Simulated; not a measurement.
# MnPt3: parallel and opposed starts

Wanted: the moments of MnPt3 and the energy of each order that was tried.

Program: an electronic-structure code. Level of theory: PBE; plane-wave spin-polarised DFT, collinear, PAW, self-consistent single point; PAW set soft_1. Results are calculated unless marked as measured.

## Step 1: The structure

It takes space group Pm-3m (No. 221, cubic). The conventional cell has a = 3.900 Å, b = 3.900 Å, c = 3.900 Å, α = 90.00°, β = 90.00°, γ = 90.00°. Nearest to Mn lie 12 Pt at 2.76 Å. Nearest to Pt lie 4 Mn at 2.76 Å and 8 Pt at 2.76 Å. Farther neighbours are not listed.

## Step 2: Run 1 (ferro +)

The density is converged from the given moments; the state reached depends on that start.

All moments start parallel, the simplest order.

Input file input.yaml:

```yaml
crystal:
  lattice:
    - [3.9, 0.0, 0.0]
    - [0.0, 3.9, 0.0]
    - [0.0, 0.0, 3.9]
  atoms:
    - { symbol: Mn, position: [0.0, 0.0, 0.0], spin: 3.5 }
    - { symbol: Pt, position: [0.0, 0.5, 0.5] }
    - { symbol: Pt, position: [0.5, 0.0, 0.5] }
    - { symbol: Pt, position: [0.5, 0.5, 0.0] }
magnetization:
  spin_polarized: true
kpoints:
  mp_grid: { grid: [8, 8, 8] }
hamiltonian:
  xc: pbe
  pseudopotentials: { kind: paw, paw: { folder: soft_1 } }
scf:
  occupations: { method: fermi_dirac, width: 0.05 }
  lower_state_search: "off"
checkpoint:
  write: ground.run
  compress: false
  write_wavefunctions: false
  write_every: 100000
```

The run is started by

```
$ dft run input.yaml --threads 4 --pin off --max-ram 8192MiB --backend cpu --events-out ev --progress --plain --runs-dir out
```

Numbers of over 12 decimals in the logs are rounded to 6 here.

The log of the run:

```text
Engine: dft, x86_64-unknown-linux-gnu
Pseudopotentials: kind: paw
Pseudopotential: Mn, paw, valence charge 15, recommended cutoff 420 eV (normal), soft_1/Mn.paw
Pseudopotential: Pt, paw, valence charge 18, recommended cutoff 420 eV (normal), soft_1/Pt.paw
Functional definition: PBE
  parameter kappa = 0.804
  parameter beta = 0.066725
  exchange = pbe_x(kappa = kappa, mu = beta*pi^2/3)
  correlation = pbe_c(beta = beta)
Crystal: 4 atoms, lattice volume = 59.319 Å³
Basis set: ecut = 420 eV, 1189 PW (Γ)
Bands: 44, of which v1, the nominal top of the filled ones, is band 35 counted from 1 (34 counted from 0)
Symmetry: 48 space group operations
Space group: Pm-3m (ITA 221), of the structure as read, at distance tolerance 3.9e-5 Å
Magnetic group: BNS 221.92 (UNI 1594), of the structure as read, at distance tolerance 3.9e-5 Å
k-points: 35 of 512
Non-local potential: Mn, projectors of the file, l = 0: 3, l = 1: 2, l = 2: 3, l = 3: 1
Non-local potential: Pt, projectors of the file, l = 0: 3, l = 1: 2, l = 2: 2, l = 3: 1
PAW form: soft (Blöchl's): semilocal exchange-correlation on the pseudo side does not see the compensation charge
PAW one-centre angular grid: Mn, 590 points (default); XC on 64 Gauss nodes
PAW one-centre angular grid: Pt, 590 points (default); XC on 64 Gauss nodes
Initial density: superposition of atomic densities (chi_scale 0.1, normalization cell, long waves kept (reshape's long-wave potential 0.00 eV rms))
Starting moments: Σ|m| = 3.5 μB on 1 of 4 sites
Initial wavefunctions: pseudopotential atomic-orbital guess
Functional: x = pbe(κ = 0.804, μ = 0.219515), c = pbe(β = 0.066725)
SCF iter   1: F=—  HF=-41489.516663 eV  |F-HF|=—  |Δ(HF+E_count)|=         —  Δρ=3.64e-1 (↑1.41e-1 ↓3.64e-1)  dr2=2.01e2  dr2_m=8.55e0  M=1.070 μB ∫|m|=1.100 μB  β_m=0.30  ethr=3.10e-3  ⟨swp⟩=5.7  Hψ=9941  notcnv=0  defer=12
preconditioner: auto → Kerker (q_TF=auto, 2.798 Å⁻¹)  [metal: Δε(μ)=0.022 eV  Ē_g=8.495 eV  σ=0.050 eV  W_gap=0.11  n_scr=26 (ndim 8)  ℏωp=29.3 eV  f_vac=0.000  D(μ)=6.69/eV (n_scr^D=80)]
spin=Collinear: Kerker preconditioning applied to the charge; magnetization (m = ρ↑ − ρ↓) channel mixes plain (no charge-response kernel on spin).
SCF iter   2: F=—  HF=-41480.099906 eV  |F-HF|=—  |Δ(HF+E_count)|=    9.42e0  Δρ=1.97e-1 (↑1.97e-1 ↓9.92e-2)  dr2=4.49e1  dr2_m=1.35e0  M=2.877 μB ∫|m|=2.949 μB  β_m=0.30  ethr=3.10e-3  ⟨swp⟩=4.0  Hψ=7360  notcnv=0  defer=135
SCF iter   3: F=—  HF=-41474.859380 eV  |F-HF|=—  |Δ(HF+E_count)|=    5.24e0  Δρ=5.02e-2 (↑2.37e-2 ↓5.02e-2)  dr2=2.14e0  dr2_m=2.44e-1  M=4.053 μB ∫|m|=4.139 μB  β_m=0.30  ethr=3.10e-3  ⟨swp⟩=3.1  Hψ=6767  notcnv=0  defer=162
SCF iter   4: F=—  HF=-41474.650569 eV  |F-HF|=—  |Δ(HF+E_count)|=   2.09e-1  Δρ=5.87e-2 (↑5.87e-2 ↓1.30e-2)  dr2=2.50e0  dr2_m=4.18e-1  M=4.148 μB ∫|m|=4.261 μB  β_m=0.30  ethr=3.10e-3  ⟨swp⟩=2.7  Hψ=6371  notcnv=0  defer=164
SCF iter   5: F=—  HF=-41474.289492 eV  |F-HF|=—  |Δ(HF+E_count)|=   3.61e-1  Δρ=2.79e-2 (↑1.29e-2 ↓2.79e-2)  dr2=1.70e-1  dr2_m=2.02e-1  M=4.082 μB ∫|m|=4.234 μB  β_m=0.30  ethr=3.10e-3  ⟨swp⟩=2.3  Hψ=5228  notcnv=0  defer=146
SCF iter   6: F=—  HF=-41474.329742 eV  |F-HF|=—  |Δ(HF+E_count)|=   4.02e-2  Δρ=2.30e-2 (↑7.19e-3 ↓2.30e-2)  dr2=2.56e-1  dr2_m=1.11e-1  M=4.057 μB ∫|m|=4.229 μB  β_m=0.30  ethr=2.47e-4  ⟨swp⟩=2.3  Hψ=4330  notcnv=0  defer=153
Mixer restart at iter 6: flushing history
spin-set hold released at iteration 6 (the charge has settled, or the pull on large starting moments outlasts its swing): the magnetisation degrees of freedom join the quasi-Newton model from the next iteration; the mixer history was flushed
SCF iter   7: F=—  HF=-41474.325556 eV  |F-HF|=—  |Δ(HF+E_count)|=   4.19e-3  Δρ=1.86e-2 (↑1.86e-2 ↓1.13e-2)  dr2=3.02e-2  dr2_m=1.20e-1  M=4.167 μB ∫|m|=4.351 μB  β_m=0.41  ethr=2.47e-4  ⟨swp⟩=2.2  Hψ=3895  notcnv=0  defer=154
SCF iter   8: F=—  HF=-41474.338502 eV  |F-HF|=—  |Δ(HF+E_count)|=   1.29e-2  Δρ=9.98e-3 (↑9.19e-3 ↓9.98e-3)  dr2=2.82e-3  dr2_m=4.95e-2  M=4.164 μB ∫|m|=4.365 μB  β_m=0.52  ethr=4.37e-5  ⟨swp⟩=2.1  Hψ=4958  notcnv=0  defer=159
SCF iter   9: F=—  HF=-41474.350825 eV  |F-HF|=—  |Δ(HF+E_count)|=   1.23e-2  Δρ=3.53e-3 (↑3.28e-3 ↓3.53e-3)  dr2=8.73e-4  dr2_m=6.18e-3  M=4.191 μB ∫|m|=4.419 μB  β_m=0.65  ethr=4.09e-6  ⟨swp⟩=2.0  Hψ=5306  notcnv=0  defer=162
SCF iter  10: F=—  HF=-41474.352432 eV  |F-HF|=—  |Δ(HF+E_count)|=   1.61e-3  Δρ=5.88e-4 (↑5.88e-4 ↓5.26e-4)  dr2=9.65e-4  dr2_m=8.65e-6  M=4.202 μB ∫|m|=4.444 μB  β_m=0.71  ethr=1.27e-6  ⟨swp⟩=2.0  Hψ=4973  notcnv=0  defer=162
SCF iter  11: F=—  HF=-41474.352364 eV  |F-HF|=—  |Δ(HF+E_count)|=   6.77e-5  Δρ=3.32e-4 (↑3.32e-4 ↓1.25e-4)  dr2=1.66e-4  dr2_m=8.27e-6  M=4.204 μB ∫|m|=4.448 μB  β_m=0.80  ethr=1.27e-6  ⟨swp⟩=1.0  Hψ=2941  notcnv=0  defer=162
SCF iter  12: F=—  HF=-41474.352353 eV  |F-HF|=—  |Δ(HF+E_count)|=   1.11e-5  Δρ=4.51e-5 (↑2.84e-5 ↓4.51e-5)  dr2=1.59e-6  dr2_m=1.96e-7  M=4.205 μB ∫|m|=4.449 μB  β_m=0.90  ethr=2.41e-7  ⟨swp⟩=1.5  Hψ=3031  notcnv=0  defer=162
SCF iter  13: F=—  HF=-41474.352356 eV  |F-HF|=—  |Δ(HF+E_count)|=   2.41e-6  Δρ=4.84e-5 (↑4.84e-5 ↓2.17e-5)  dr2=2.79e-6  dr2_m=2.22e-7  M=4.206 μB ∫|m|=4.450 μB  β_m=0.90  ethr=2.30e-9  ⟨swp⟩=2.0  Hψ=3674  notcnv=0  defer=162
SCF iter  14: F=—  HF=-41474.352355 eV  |F-HF|=—  |Δ(HF+E_count)|=   2.55e-7  Δρ=1.53e-5 (↑1.53e-5 ↓5.19e-6)  dr2=1.86e-7  dr2_m=3.58e-8  M=4.206 μB ∫|m|=4.450 μB  β_m=0.91  ethr=2.30e-9  ⟨swp⟩=1.4  Hψ=2980  notcnv=0  defer=162
SCF iter  15: F=-41474.352355 eV  HF=-41474.352355 eV  |F-HF|=5.46e-10  |Δ(HF+E_count)|=   1.32e-8  Δρ=7.12e-7 (↑7.12e-7 ↓6.97e-7)  dr2=8.66e-10  dr2_m=1.21e-10  M=4.206 μB ∫|m|=4.450 μB  ethr=1.45e-10  ⟨swp⟩=2.0  Hψ=5517  notcnv=0
SCF 1 converged in 15 iterations: F = -41474.352355 eV  dr2 = 8.66e-10
  greatest PAW one-centre occupation: 1.000 electrons in one spin orbital (limit 2), on the Mn atom at site 0 (counted from 0), in its partial waves of l = 1
SCF converged after 15 iterations
Magnetization: 4.2056 μB (36.6028 up, 32.3972 down)
Absolute magnetization: 4.4526 μB (∫|ρ↑−ρ↓|, with the PAW one-centre terms)
Spin contamination: 0.2087 ħ² per cell (⟨S²⟩ above its minimum at these occupations)
Per-site moments (μB) at R_I (Å): [(3.762344, 1.137558), (0.146709, 1.137558), (0.146709, 1.137558), (0.146709, 1.137558)]
Free energy (F): -41474.352355 eV
Harris-Foulkes:  -41474.352355 eV  (|F-HF|=5.46e-10)
Internal energy: -41474.331741 eV  (E = F + TS)
E sigma→0 (E₀):  -41474.342048 eV
Entropy (-TS):   -0.020614 eV (-5.153 meV/atom)
Fermi energy:    21.391757 eV
--- Per-component energies (eV) ---
  E_band       = -632.060770
  E_kinetic    = 2105.885446
  E_local      = -6374.557067  (includes V_loc(G=0)·N_el)
  E_nonlocal   = 1072.509549
  E_hartree    = 2411.766041
  E_xc         = -806.394172
  E_vxc        = -954.041638  (∫ρ·V_xc dr)
  E_paw        = -29780.990633  (= ΣΔE_a)
  E_vpaw       = -1305.392706  (= ΣTr[D̂ρ^β])
  E_aug_tail   = 0.003731  (compensation charges beyond the density's cutoff)
  E_ewald      = -10102.554636
  E_smearing   = -0.020614  (= −TS)
  E_closure    = -0.000000  (closes the sum)
  Σ components = -41474.352355   (vs F -41474.352355, Δ=0.00e0)
```

It took 2.9 s on 4 threads of Intel Xeon 6975P-C (Granite Rapids), shared host; peak memory 0.45 GiB; 7.6 s of CPU time.

In the SCF lines HF is the Harris–Foulkes energy and dr2 the Hartree energy of the density residual, in eV; the loop may stop once dr2 is under the threshold and the program's other checks hold. Hψ counts applications of the Hamiltonian.

Site moment by atom:

```tsv
atom	site moment (μB)
Mn1	3.76
Pt2	0.15
Pt3	0.15
Pt4	0.15
```

The run ends ferromagnetic, with moments up to 3.76 μB.

## Step 3: Order 2, typed as antiferro q=(0,1/2,1/2) +−

Wavevectors q are in fractions of the reciprocal vectors of the first cell as typed.

Now an order with opposed moments, at the same cutoff and smearing.

The cell is doubled to 8 atoms to hold this order.

input.yaml, the sections that differ from step 2:

```yaml
crystal:
  lattice:
    - [3.9, 0.0, 0.0]
    - [0.0, 7.8, 0.0]
    - [0.0, 3.9, 3.9]
  atoms:
    - { symbol: Mn, position: [0.0, 0.0, 0.0], spin: 3.5 }
    - { symbol: Mn, position: [0.0, 0.5, 0.0], spin: -3.5 }
    - { symbol: Pt, position: [0.0, 0.0, 0.5] }
    - { symbol: Pt, position: [0.0, 0.5, 0.5] }
    - { symbol: Pt, position: [0.5, 0.75, 0.5] }
    - { symbol: Pt, position: [0.5, 0.25, 0.5] }
    - { symbol: Pt, position: [0.5, 0.25, 0.0] }
    - { symbol: Pt, position: [0.5, 0.75, 0.0] }
kpoints:
  mp_grid: { grid: [8, 4, 8] }
output:
  write_density: true
  write_potential: true
  elf: true
  volumetric_format: npy
# magnetization, hamiltonian, scf, checkpoint: as in step 2
```

The log of the run:

```text
[...]
Crystal: 8 atoms, lattice volume = 118.638 Å³
Basis set: ecut = 420 eV, 2321 PW (Γ)
Bands: 87, of which v1, the nominal top of the filled ones, is band 69 counted from 1 (68 counted from 0)
Symmetry: 16 space group operations
[...]
k-points: 45 of 256
[...]
Starting moments: Σ|m| = 7 μB on 2 of 8 sites
Starting magnetic order: antiferromagnet; a translation exchanges its spin sublattices: spin-degenerate at every k-point
[...]
SCF iter   1: F=—  HF=-82979.040499 eV  |F-HF|=—  |Δ(HF+E_count)|=         —  Δρ=2.78e-1 (↑2.78e-1 ↓2.78e-1)  dr2=4.06e2  dr2_m=1.75e1  M=0.000 μB ∫|m|=1.394 μB  β_m=0.30  ethr=3.10e-3  ⟨swp⟩=4.9  Hψ=11942  notcnv=0  defer=118
[...]
SCF iter  13: F=-82948.652896 eV  HF=-82948.652896 eV  |F-HF|=8.45e-9  |Δ(HF+E_count)|=   3.99e-8  Δρ=2.37e-6 (↑2.37e-6 ↓2.37e-6)  dr2=1.52e-8  dr2_m=2.78e-9  M=0.000 μB ∫|m|=8.130 μB  ethr=7.25e-11  ⟨swp⟩=8.2  Hψ=11596  notcnv=0
SCF 1 converged in 13 iterations: F = -82948.652896 eV  dr2 = 1.52e-8
[...]
SCF converged after 13 iterations
Magnetization: 0.0000 μB (69.0000 up, 69.0000 down)
Absolute magnetization: 8.1649 μB (∫|ρ↑−ρ↓|, with the PAW one-centre terms)
[...]
Per-site moments (μB) at R_I (Å): [(3.737653, 1.137558), (-3.737653, 1.137558), (-2.1606869168696795e-16, 1.137558), (2.2873923792849237e-16, 1.137558), (3.6705746081333793e-16, 1.137558), (-3.6867446099408447e-16, 1.137558), (-7.468887405054651e-16, 1.137558), (7.780253122160814e-16, 1.137558)]
Free energy (F): -82948.652896 eV
[...]
Internal energy: -82948.604372 eV  (E = F + TS)
E sigma→0 (E₀):  -82948.628634 eV
Entropy (-TS):   -0.048524 eV (-6.065 meV/atom)
Fermi energy:    21.473249 eV
[...]
--- Band table (eV; the first three rows and the last of 90) ---
  k-point 0 ↑: bands = [... 65 lower, 21.6315, 22.0012, 22.0621, 22.0621, 22.0750, 23.2768, 23.2768, 23.2977, ... 14 higher]
  k-point 1 ↑: bands = [... 65 lower, 21.2930, 21.4086, 21.5679, 21.6989, 22.0626, 22.3427, 23.1112, 23.2499, ... 14 higher]
  k-point 2 ↑: bands = [... 65 lower, 20.8014, 20.8470, 21.0229, 21.0359, 21.1079, 22.0639, 22.8414, 23.0840, ... 14 higher]
  k-point 44 ↓: bands = [... 65 lower, 20.8842, 20.8938, 20.9160, 21.0257, 21.3440, 21.3444, 22.5890, 22.9432, ... 14 higher]
```

Wall time 6.8 s (4 threads); peak memory 0.9 GiB.

Site moment by atom:

```tsv
atom	site moment (μB)
Mn1	3.74
Mn2	-3.74
Pt3	0.00
Pt4	0.00
Pt5	0.00
Pt6	0.00
Pt7	0.00
Pt8	0.00
```

The run ends antiferromagnetic, with moments up to 3.74 μB, 6.48 meV an atom above the first run in free energy.

## Step 4: Run 3 (antiferro q=(0,0,1/2) +−)

The density is converged from the given moments; the state reached depends on that start.

This order needs a doubled cell of 8 atoms.

This run holds the same structure in another cell (b 7.800 → 3.900 Å, c 5.515 → 7.800 Å, α 45.0 → 90.0°).

input.yaml, the sections that differ from step 3:

```yaml
crystal:
  lattice:
    - [3.9, 0.0, 0.0]
    - [0.0, 3.9, 0.0]
    - [0.0, 0.0, 7.8]
  atoms:
    - { symbol: Mn, position: [0.0, 0.0, 0.0], spin: 3.5 }
    - { symbol: Mn, position: [0.0, 0.0, 0.5], spin: -3.5 }
    - { symbol: Pt, position: [0.0, 0.5, 0.25] }
    - { symbol: Pt, position: [0.0, 0.5, 0.75] }
    - { symbol: Pt, position: [0.5, 0.0, 0.25] }
    - { symbol: Pt, position: [0.5, 0.0, 0.75] }
    - { symbol: Pt, position: [0.5, 0.5, 0.0] }
    - { symbol: Pt, position: [0.5, 0.5, 0.5] }
kpoints:
  mp_grid: { grid: [8, 8, 4] }
# magnetization, hamiltonian, scf, checkpoint: as in step 3
# output: removed
```

The log of the run:

```text
[...]
Crystal: 8 atoms, lattice volume = 118.638 Å³
Basis set: ecut = 420 eV, 2355 PW (Γ)
Bands: 87, of which v1, the nominal top of the filled ones, is band 69 counted from 1 (68 counted from 0)
[... 1 set-up line left out ...]
[...]
k-points: 45 of 256
[...]
Starting moments: Σ|m| = 7 μB on 2 of 8 sites
[...]
Free energy (F): -82948.629173 eV
[...]
Internal energy: -82948.571231 eV  (E = F + TS)
E sigma→0 (E₀):  -82948.600202 eV
Entropy (-TS):   -0.057942 eV (-7.243 meV/atom)
Fermi energy:    21.468104 eV
[...]
[key lines of the parts left out:]
SCF converged after 13 iterations
Magnetization: 0.0000 μB (69.0000 up, 69.0000 down)
```

Wall time 4.6 s (4 threads); peak memory 0.88 GiB; 17 s of CPU time.

Site moment by atom:

```tsv
atom	site moment (μB)
Mn1	3.74
Mn2	-3.74
Pt3	0.00
Pt4	0.00
Pt5	0.00
Pt6	0.00
Pt7	0.04
Pt8	-0.04
```

The run ends antiferromagnetic, with moments up to 3.74 μB, 9.44 meV an atom above the first run in free energy.

## Step 5: Start 4: antiferro q=(1/2,1/2,1/2) +−

This order needs a doubled cell of 8 atoms.

This run holds the same structure in another cell (a 3.900 → 7.800 Å, b 3.900 → 5.515 Å, c 7.800 → 5.515 Å, α 90.0 → 60.0°, β 90.0 → 45.0°, γ 90.0 → 45.0°).

input.yaml, the sections that differ from step 4:

```yaml
crystal:
  lattice:
    - [7.8, 0.0, 0.0]
    - [3.9, 3.9, 0.0]
    - [3.9, 0.0, 3.9]
  atoms:
    - { symbol: Mn, position: [0.0, 0.0, 0.0], spin: 3.5 }
    - { symbol: Mn, position: [0.5, 0.0, 0.0], spin: -3.5 }
    - { symbol: Pt, position: [0.5, 0.5, 0.5] }
    - { symbol: Pt, position: [0.0, 0.5, 0.5] }
    - { symbol: Pt, position: [0.0, 0.0, 0.5] }
    - { symbol: Pt, position: [0.5, 0.0, 0.5] }
    - { symbol: Pt, position: [0.0, 0.5, 0.0] }
    - { symbol: Pt, position: [0.5, 0.5, 0.0] }
kpoints:
  mp_grid: { grid: [4, 8, 8] }
# magnetization, hamiltonian, scf, checkpoint: as in step 4
```

The log of the run:

```text
[...]
Crystal: 8 atoms, lattice volume = 118.638 Å³
Basis set: ecut = 420 eV, 2277 PW (Γ)
Bands: 87, of which v1, the nominal top of the filled ones, is band 69 counted from 1 (68 counted from 0)
[... 1 set-up line left out ...]
[...]
k-points: 19 of 256
[...]
Starting moments: Σ|m| = 7 μB on 2 of 8 sites
[...]
Free energy (F): -82948.296935 eV
[...]
Internal energy: -82948.212809 eV  (E = F + TS)
E sigma→0 (E₀):  -82948.254872 eV
Entropy (-TS):   -0.084126 eV (-10.516 meV/atom)
Fermi energy:    21.464981 eV
[...]
[key lines of the parts left out:]
SCF converged after 13 iterations
Magnetization: 0.0000 μB (69.0000 up, 69.0000 down)
```

The job ended after 2.1 s (4 threads; peak memory 0.72 GiB; 7.4 s of CPU time).

The run ends antiferromagnetic, with moments up to 3.72 μB, 51.0 meV an atom above the first run in free energy.

## Step 6: Energies of the orders

Lowest of the starts tried; no proof of the ground state. Ranking, by row:

```tsv
typed order	final state	order kept	energy over the lowest (meV an atom)	energy (meV a magnetic atom)	largest moment (μB)	net moment (μB a cell)	atoms
ferro +	ferromagnetic	yes	0	0	3.762	4.206	4
antiferro q=(0,1/2,1/2) +-	antiferromagnetic	yes	6.477	25.91	3.738	0	8
antiferro q=(0,0,1/2) +-	antiferromagnetic	yes	9.442	37.77	3.736	0	8
antiferro q=(1/2,1/2,1/2) +-	antiferromagnetic	yes	50.97	203.9	3.724	0	8
```

## Step 7: Against a Heisenberg model

Couplings from a run on the lowest state (constrained moments), for some of the shells:

```tsv
pair	distance (Å)	mean J (meV)	range within the shell (meV)
Mn–Mn	3.90	10.0	0
Mn–Mn	5.52	-1.91	0
Mn–Mn	6.75	2.08	0
Mn–Mn	7.80	-1.31	0
Mn–Mn	8.72	-0.0186	0
Mn–Mn	9.55	0.0565	0
```

With E = −Σ J e·e over ordered pairs, summed pair by pair out to 11.03 Å, the orders cost (meV a magnetic atom):

```tsv
typed order	self-consistent	from the couplings
ferro +	0.0	0.0
antiferro q=(0,1/2,1/2) +-	25.9	51.0
antiferro q=(0,0,1/2) +-	37.8	44.4
antiferro q=(1/2,1/2,1/2) +-	203.9	152.9
```

## Step 8: What came out

* lowest state found: ferromagnetic (typed ferro +)
* largest site moment in that state: 3.76 μB
* net moment a cell in that state: 4.21 μB
* next state: antiferromagnetic, 25.9 meV a magnetic atom higher

**Reading.** Of the runs that finished, the ferromagnetic state from the start «ferro +» lies lowest, with moments up to 3.76 μB, 26 meV a magnetic atom below the next, an antiferromagnetic state. The moments on Mn change by no more than 2 % between the orders, so they keep their size. The couplings rank the orders otherwise than the self-consistent runs; why was not tested.

**Limits.** Only free energies at a smearing of 0.05 eV are compared; with states at the Fermi level the differences shift at zero width. Only the starts of this study were tried; further patterns, canted and longer-period orders are not in the ranking. The cell is a database entry; whether it is the phase that this substance takes at low temperature was not checked, so the results belong to this structure alone. The program's own search for lower states was off in the run that this rests on.

[Logs and program files are shortened in this print: banners, set-up blocks, solver, clock and traceback lines can be left out without a mark of their own.]

[Logs are printed without paths, hosts, clocks, repeated set-up lines and the standing remarks that a program may print on its own settings, such as how far it seeks lower states.]

[Hosts, paths, dates, database ids (printed as entryN), source tags and the programs' standing remarks are cut or masked in the printed files.]

[Where a cell is said to come from a database of computed structures, the database is the Materials Project.]
